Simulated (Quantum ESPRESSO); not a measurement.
# Tuning a hybrid functional on InAs

Aim: the gap of InAs for a series of mixing parameters, and the slope.

Calculated with Quantum ESPRESSO 7.5; DFT PBE, scalar-relativistic, plane waves, PseudoDojo norm-conserving pseudopotentials, table sr-pbe-0.4.1-standard, in the first sound run; inputs show where later runs differ.

Report form: the programs' logs are mostly left out.

The database entry behind the starting cell differs from later determinations by our own check (about 0.4 % short), so it need not match the best structure at ambient conditions.

### 1. The structure

The structure is cubic, space group F-43m (No. 216). The conventional cell has a = 6.036 Å, b = 6.036 Å, c = 6.036 Å, α = 90.00°, β = 90.00°, γ = 90.00°. Nearest to In lie 4 As at 2.61 Å. Nearest to As lie 4 In at 2.61 Å. Farther neighbours are not listed.

### 2. Ground state

The semilocal ground state, on a finer mesh, as the point of departure.

Contents of scf.in:

```
 &control
    calculation='scf',
    prefix='x',
    outdir='./tmp',
    pseudo_dir='./pseudo',
    tprnfor=.true.,
    tstress=.true.,
 /
 &system
    ibrav=0,
    nat=2,
    ntyp=2,
    ecutwfc=84.0,
    occupations='smearing',
    smearing='mv',
    degauss=0.02,
 /
 &electrons
    conv_thr=1.0d-12,
    mixing_beta=0.7,
    electron_maxstep=100,
 /
ATOMIC_SPECIES
 In    114.8180  In.upf
 As     74.9216  As.upf
CELL_PARAMETERS angstrom
     0.000000000    3.018000000    3.018000000
     3.018000000    0.000000000    3.018000000
     3.018000000    3.018000000    0.000000000
ATOMIC_POSITIONS crystal
 In     0.000000000   0.000000000   0.000000000
 As     0.750000000   0.750000000   0.750000000
K_POINTS automatic
 10 10 10 0 0 0
```

The run is started by

```console
$ OMP_NUM_THREADS=1 mpirun -n 4 pw.x -nk 4 -in scf.in > scf.out
```

Wall time 17 s (4 MPI ranks of Arm Neoverse V2, shared host); peak memory 0.1 GiB.

This step gave:

| Property | Result |
| --- | --- |
| free energy | -4694.8970 eV |
| energy per atom | -2347.4485 eV |
| volume per atom | 27.49 Å³ |
| pressure | 4.453 GPa |
| gap on the ground-state mesh | 0 eV |

The run ends at a pressure of 4.45 GPa.

### 3. Hybrid run, α = 0.01

A share α of the semilocal exchange (in the screened form, of its short-range part) is replaced by exact exchange; cell, mesh and files are the same in all hybrid runs, which are listed by α.

This step: DFT HSE-type hybrid, scalar-relativistic, plane waves, PseudoDojo norm-conserving pseudopotentials, table sr-pbe-0.4.1-standard (Quantum ESPRESSO 7.5).

Edit scf.in of step 2 so:

```diff
@@ -5,4 +5,4 @@
     pseudo_dir='./pseudo',
-    tprnfor=.true.,
-    tstress=.true.,
+    tprnfor=.false.,
+    tstress=.false.,
  /
@@ -13,8 +13,14 @@
     ecutwfc=84.0,
+    input_dft='hse',
     occupations='smearing',
-    smearing='mv',
-    degauss=0.02,
+    smearing='gaussian',
+    degauss=0.001,
+    nqx1=3,
+    nqx2=3,
+    nqx3=3,
+    ecutfock=126,
+    exx_fraction=0.01,
  /
  &electrons
-    conv_thr=1.0d-12,
+    conv_thr=1.0d-08,
     mixing_beta=0.7,
@@ -33,2 +39,2 @@
 K_POINTS automatic
- 10 10 10 0 0 0
+ 6 6 6 0 0 0
```

The job ended after 77 s (4 MPI ranks; peak memory 1.5 GiB).

This step gave:

```
free energy                 : -4687.7708 eV
energy per atom             : -2343.8854 eV
gap on the mesh of this run : 0 eV
```

### 4. Hybrid run, α = 0.05

The geometry of step 3 again, with the exact exchange changed.

Edit scf.in of step 3 so:

```diff
@@ -21,3 +21,3 @@
     ecutfock=126,
-    exx_fraction=0.01,
+    exx_fraction=0.05,
  /
```

Elapsed: 76 s, on 4 MPI ranks; peak memory 1.5 GiB.

### 5. Hybrid run, α = 0.1

Against step 4, at the same geometry, the exact exchange changes.

Edit scf.in of step 4 so:

```diff
@@ -21,3 +21,3 @@
     ecutfock=126,
-    exx_fraction=0.05,
+    exx_fraction=0.1,
  /
```

The job ended after 100 s (4 MPI ranks; peak memory 1.5 GiB).

At α = 0.1 the gap is 0.087 eV.

### 6. Hybrid run, α = 0.15

Against step 5, at the same geometry, the exact exchange changes.

Edit scf.in of step 5 so:

```diff
@@ -21,3 +21,3 @@
     ecutfock=126,
-    exx_fraction=0.1,
+    exx_fraction=0.15,
  /
```

It took 2.1 min on 4 MPI ranks; peak memory 1.5 GiB; 8.3 min of CPU time.

At α = 0.15 the gap is 0.225 eV, +138 meV from α = 0.1.

### 7. Hybrid run, α = 0.2

The geometry of step 6 again, with the exact exchange changed.

Edit scf.in of step 6 so:

```diff
@@ -21,3 +21,3 @@
     ecutfock=126,
-    exx_fraction=0.15,
+    exx_fraction=0.2,
  /
```

It took 2.1 min on 4 MPI ranks; peak memory 1.5 GiB; 8.3 min of CPU time.

At α = 0.2 the gap is 0.367 eV, +142 meV from α = 0.15.

### 8. Hybrid run, α = 0.25

The geometry of step 7 again, with the exact exchange changed.

Edit scf.in of step 7 so:

```diff
@@ -21,3 +21,3 @@
     ecutfock=126,
-    exx_fraction=0.2,
+    exx_fraction=0.25,
  /
```

Elapsed: 2.1 min, on 4 MPI ranks; peak memory 1.5 GiB.

At α = 0.25 the gap is 0.514 eV, +147 meV from α = 0.2.

### 9. Hybrid run, α = 0.3

Against step 8, at the same geometry, the exact exchange changes.

Edit scf.in of step 8 so:

```diff
@@ -21,3 +21,3 @@
     ecutfock=126,
-    exx_fraction=0.25,
+    exx_fraction=0.3,
  /
```

Run time: 2.5 min. Hardware: 4 MPI ranks; peak memory 1.5 GiB; 10 min of CPU time.

At α = 0.3 the gap is 0.666 eV, +152 meV from α = 0.25.

### 10. Hybrid run, α = 0.35

The geometry of step 9 again, with the exact exchange changed.

Edit scf.in of step 9 so:

```diff
@@ -21,3 +21,3 @@
     ecutfock=126,
-    exx_fraction=0.3,
+    exx_fraction=0.35,
  /
```

Run time: 2.5 min. Hardware: 4 MPI ranks; peak memory 1.5 GiB; 10 min of CPU time.

At α = 0.35 the gap is 0.822 eV, +156 meV from α = 0.3.

### 11. Hybrid run, α = 0.4

Against step 10, at the same geometry, the exact exchange changes.

Edit scf.in of step 10 so:

```diff
@@ -21,3 +21,3 @@
     ecutfock=126,
-    exx_fraction=0.35,
+    exx_fraction=0.4,
  /
```

Wall time 2.9 min (4 MPI ranks); peak memory 1.5 GiB.

At α = 0.4 the gap is 0.983 eV, +160 meV from α = 0.35.

### 12. Hybrid run, α = 0.45

The geometry of step 11 again, with the exact exchange changed.

Edit scf.in of step 11 so:

```diff
@@ -21,3 +21,3 @@
     ecutfock=126,
-    exx_fraction=0.4,
+    exx_fraction=0.45,
  /
```

Wall time 2.9 min (4 MPI ranks); peak memory 1.5 GiB; 12 min of CPU time.

At α = 0.45 the gap is 1.147 eV, +164 meV from α = 0.4.

### 13. Results

| Quantity | Value |
| --- | --- |
| α = 0.1 | gap 0.087 eV |
| α = 0.15 | gap 0.225 eV |
| α = 0.2 | gap 0.367 eV |
| α = 0.25 | gap 0.514 eV |
| α = 0.3 | gap 0.666 eV |
| α = 0.35 | gap 0.822 eV |
| α = 0.4 | gap 0.983 eV |
| α = 0.45 | gap 1.147 eV |

The gap grows almost linearly with the share α of exact exchange: E_g = -0.23 eV + 3.03 eV · α, with a largest miss of 16 meV. The exchange is screened beyond 1/ω with ω = 0.106 per bohr, so only its short-range part is mixed in. The gap is read on the 6×6×6 mesh, with exchange summed on 3×3×3 points; an extremum off the mesh would lower it, and a coarse exchange sum shifts gap and slope. Total energies of these runs are not comparable with the semilocal one. The pseudopotentials and their core corrections were made with PBE. Spin–orbit coupling is left out.

[Launcher and loader lines and one remark on files are left out of these logs.]

[Logs are printed without paths, hosts, clocks, repeated set-up lines and the standing remarks that a program may print on its own settings, such as how far it seeks lower states.]

[Hosts, paths, dates, database ids (printed as entryN), source tags and the programs' standing remarks are cut or masked in the printed files.]
